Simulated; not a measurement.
# MgSc2S4 (Fd-3m): Sc_i (4-fold void), q = +3, part 2 of 2

Wanted: the geometry of Sc_i (4-fold void) at charge +3 in MgSc2S4 (Fd-3m), and the states that it brings. We take a cell of 56 host atoms with 1 Sc put in.

Plane-wave PAW DFT, PBEsol; relaxation and single points of a defect supercell at fixed charge in a uniform background.

So far: Set-up; Relaxation, PBEsol.

**3. Single point**

Level of this step: plane-wave PAW DFT, PBEsol; single point of a charged defect supercell on the structure relaxed with PBEsol.

Defect states can disperse in a cell of this size, so the energy is taken again at a 2×2×2 shifted mesh, on the relaxed structure. This run also reports how far each state near the gap is spread.

The sampling is now a 2×2×2 shifted mesh.

qp3.point/input.yaml reads:

```yaml
crystal:
  checkpoint: "../qp3.relax.run"
  host: checkpoint
total_charge: 3
basis:
  ecutwfc: 420
  xc_grid: 2
hamiltonian:
  xc: pbesol
kpoints:
  mp_grid: { grid: [2, 2, 2], shift: [0.5, 0.5, 0.5] }
scf:
  occupations: { method: fermi_dirac, width: 0.01 }
  max_iter: 60
output:
  forces: true
  eigenvalues: true
  charged_corrections:
    epsilon: 6.61
    static_epsilon: 15.67
    defect_position: [0.161988, 0.125, 0.088012]
  eigenstates: { localisation: true }
  populations: true
checkpoint:
  read: "../qp3.relax.run"
  write: "../qp3.point.run"
  compress: false
  write_wavefunctions: false
  write_every: 100000
```

Run with:

```bash
> dft run input.yaml --threads 4 --pin off --max-ram 14131MiB --backend cpu --events-out ev --progress --plain --runs-dir out
```

Numbers of over 12 decimals in the logs are rounded to 6 here.

Log:

```text
[...]
crystal.checkpoint: the structure is that of <dir>, a `relax` run, at its step 6: its result, under pbesol at a charge of 3 e; 57 atoms read, 0 with a starting moment; crystal.structure_sha256 for this input is
[...]
Crystal: 57 atoms, lattice volume = 1184.527 Å³
Basis set: ecut = 420 eV, 23031 PW (Γ), exchange–correlation on 144×144×144 points (8 copies of the dense FFT grid, shifted against one another)
Bands: 285, of which v1, the nominal top of the filled ones, is band 228 counted from 1 (227 counted from 0)
Symmetry: 1 space group operations
[...]
k-points: 4 of 8 (time reversal used)
[...]
Stability of the state it starts from, as read at its close in the unpolarized treatment: not read negative (Ritz values of 1 − χ₀K, real part plus size of imaginary part, from 1.0 to 1.4, by its mixing steps under no symmetry)
[...]
iter 1 solved again at ethr=1.11e-6 eV; its pass at ethr=3.10e-3 eV (dr2=5.05e-3 eV) is discarded
[...]
SCF iter   7: F=-79632.304068 eV  HF=-79632.304068 eV  |F-HF|=1.00e-8  |Δ(HF+E_count)|=   1.10e-7  Δρ=1.11e-6  dr2=2.73e-8  ethr=2.19e-11  ⟨swp⟩=4.0  Hψ=3693  notcnv=0
SCF 1 converged in 7 iterations: F = -79632.304068 eV  dr2 = 2.73e-8
[...]
SCF converged after 7 iterations
Free energy (F): -79632.304068 eV
[...]
Internal energy: -79632.304068 eV  (E = F + TS)
E sigma→0 (E₀):  -79632.304068 eV
Fermi energy:    6.823311 eV
[...]
--- Forces (eV/Å), atoms counted from 1 ---
  atom   1  Mg     0.00784181     0.00646909     0.00763607
  atom   2  Mg    -0.00876388     0.00159809     0.00242283
  [... 2 atoms left out ...]
  atom   5  Mg    -0.00762510    -0.00678871    -0.00989768
  [... 11 atoms left out ...]
  atom  17  Sc     0.00111448    -0.00300945    -0.00026660
  [... 7 atoms left out ...]
  atom  25  S     -0.00516283     0.00879508     0.01027471
  [... 9 atoms left out ...]
  atom  35  S      0.00263741    -0.01233436    -0.01188509
  [... 1 atom left out ...]
  atom  37  S      0.01172717     0.01135719    -0.00718824
  [... 8 atoms left out ...]
  atom  46  S     -0.01199396     0.00233796    -0.01263110
  [... 2 atoms left out ...]
  atom  49  S     -0.01136288    -0.00940898    -0.00108118
  [... 3 atoms left out ...]
  atom  53  S      0.01009465    -0.00728060     0.00972940
  [... 3 atoms left out ...]
  atom  57  Sc     0.01058890     0.01015260     0.00869441
  max |Σ_I F_I| component: 6.58e-6 eV/Å
--- Charged-cell corrections in eV (Makov–Payne, q = +3.000 e, ε = 6.610 of the electrons, 15.670 with the ions) ---
[...]
E_corr1          = +2.628771  (monopole, q²α_M/2εL)
  F Makov-Payne    = n/a  (the rows are of the electrons' constant alone; dft place-levels tells what screens the charge)
[...]
--- Band table (eV) ---
[...]
[... further k-points left out ...]
--- Löwdin populations: 57 sites ---
  site symbol       q [e]
     0     Mg      8.5272
     1     Mg      8.5457
  [... 2 atoms left out ...]
     4     Mg      8.5273
  [... 11 atoms left out ...]
    16     Sc     10.1509
  [... 7 atoms left out ...]
    24      S      6.6188
  [... 9 atoms left out ...]
    34      S      6.6184
  [... 1 atom left out ...]
    36      S      6.6189
  [... 8 atoms left out ...]
    45      S      6.6183
  [... 2 atoms left out ...]
    48      S      6.6183
  [... 3 atoms left out ...]
    52      S      6.6188
  [... 3 atoms left out ...]
    56     Sc     10.2962
  spilling = 0.004772 (of n_electrons = 456.000000)
```

Run time: 88 s. Hardware: 4 threads of Arm Neoverse V1, shared host; peak memory 5.7 GiB; 5.7 min of CPU time.

Under PBEsol at a 2×2×2 shifted mesh the largest force component on this structure is 0.02 eV/Å.

From eigenstates.tsv, first k-point; energies on the run's zero. The participation number counts the atoms that a state is spread over, of 57; bands count from 0.

| spin | band | energy (eV) | occupation | participation | largest share on | share |
| --- | --- | --- | --- | --- | --- | --- |
| both | 222 | 5.630 | 2.00 | 29.2 | S32 | 0.08 |
| both | 223 | 5.630 | 2.00 | 29.2 | S32 | 0.08 |
| both | 224 | 5.725 | 2.00 | 15.5 | S52 | 0.10 |
| both | 225 | 5.829 | 2.00 | 31.0 | S44 | 0.06 |
| both | 226 | 6.048 | 2.00 | 36.3 | S32 | 0.04 |
| both | 227 | 6.048 | 2.00 | 36.3 | S32 | 0.04 |
| both | 228 | 7.529 | 0.00 | 9.2 | Sc57 | 0.30 |
| both | 229 | 7.923 | 0.00 | 15.0 | Sc57 | 0.20 |
| both | 230 | 7.923 | 0.00 | 15.0 | Sc57 | 0.20 |
| both | 231 | 8.291 | 0.00 | 29.6 | Sc22 | 0.06 |
| both | 232 | 8.291 | 0.00 | 29.6 | Sc14 | 0.06 |

Under PBEsol at the first k-point of a 2×2×2 shifted mesh, the highest filled state is spread over 36 of 57 atoms, and the lowest empty one, 1.48 eV above it, is spread over 9 of 57 atoms.

Löwdin populations of the atoms near the centre, and their excess over far atoms of the same element, which can also hold differences between inequivalent host sites (the log counts sites from 0):

```csv
atom,distance from the centre (Å),electrons,excess
Sc57,0.54,10.296,0.154
S25,2.23,6.619,-0.043
S49,2.24,6.618,-0.044
S53,2.65,6.619,-0.044
S46,2.65,6.618,-0.044
Mg5,2.86,8.527,-0.018
Mg1,2.86,8.527,-0.018
S37,3.00,6.619,-0.043
```

**4. What came out**

| Quantity | Value |
| --- | --- |
| charge | +3 |
| total moment | none, the run has no spin polarisation |
| energy gained in the first finished relaxation of this state as set up | 4.33 eV, from the start as set up |
| largest displacement from the places given at the start | 0.54 Å |
| neighbours of Sc57 | S 2.59, S 2.59, S 2.59, S 2.59, S 2.59, S 2.59 Å |
| highest filled state at the first k-point | spread over 36 of 57 atoms |
| lowest empty state at the first k-point | 1.48 eV above it, spread over 9 of 57 atoms |

What this shows: At charge +3 the cell relaxes by 4.33 eV from its start (a figure that depends in part on that start) in its first finished relaxation; after the last one (PBEsol) atoms stand up to 0.54 Å from the places given at the start; at the first k-point the highest filled state is spread over 36 of 57 atoms and the lowest empty one lies 1.48 eV above it. The energy fell by 4.327 eV from the randomly displaced start; against the sites as typed, Sc57 ends farthest off, by 0.54 Å, once the mean shift is taken out. Keep in mind: PBEsol makes the gap too small and tends to spread out bound carriers.

[Logs are printed without paths, hosts, clocks, repeated set-up lines and the standing remarks that a program may print on its own settings, such as how far it seeks lower states.]

[Hosts, paths, dates, database ids (printed as entryN), source tags and the programs' standing remarks are cut or masked in the printed files.]

[A defect's name tells the site on which it was built; relaxed atoms can leave that site.]

[For some hosts the program warned that the k-mesh of the response run may be too coarse for force constants and the static dielectric constant; such warnings are not shown here.]
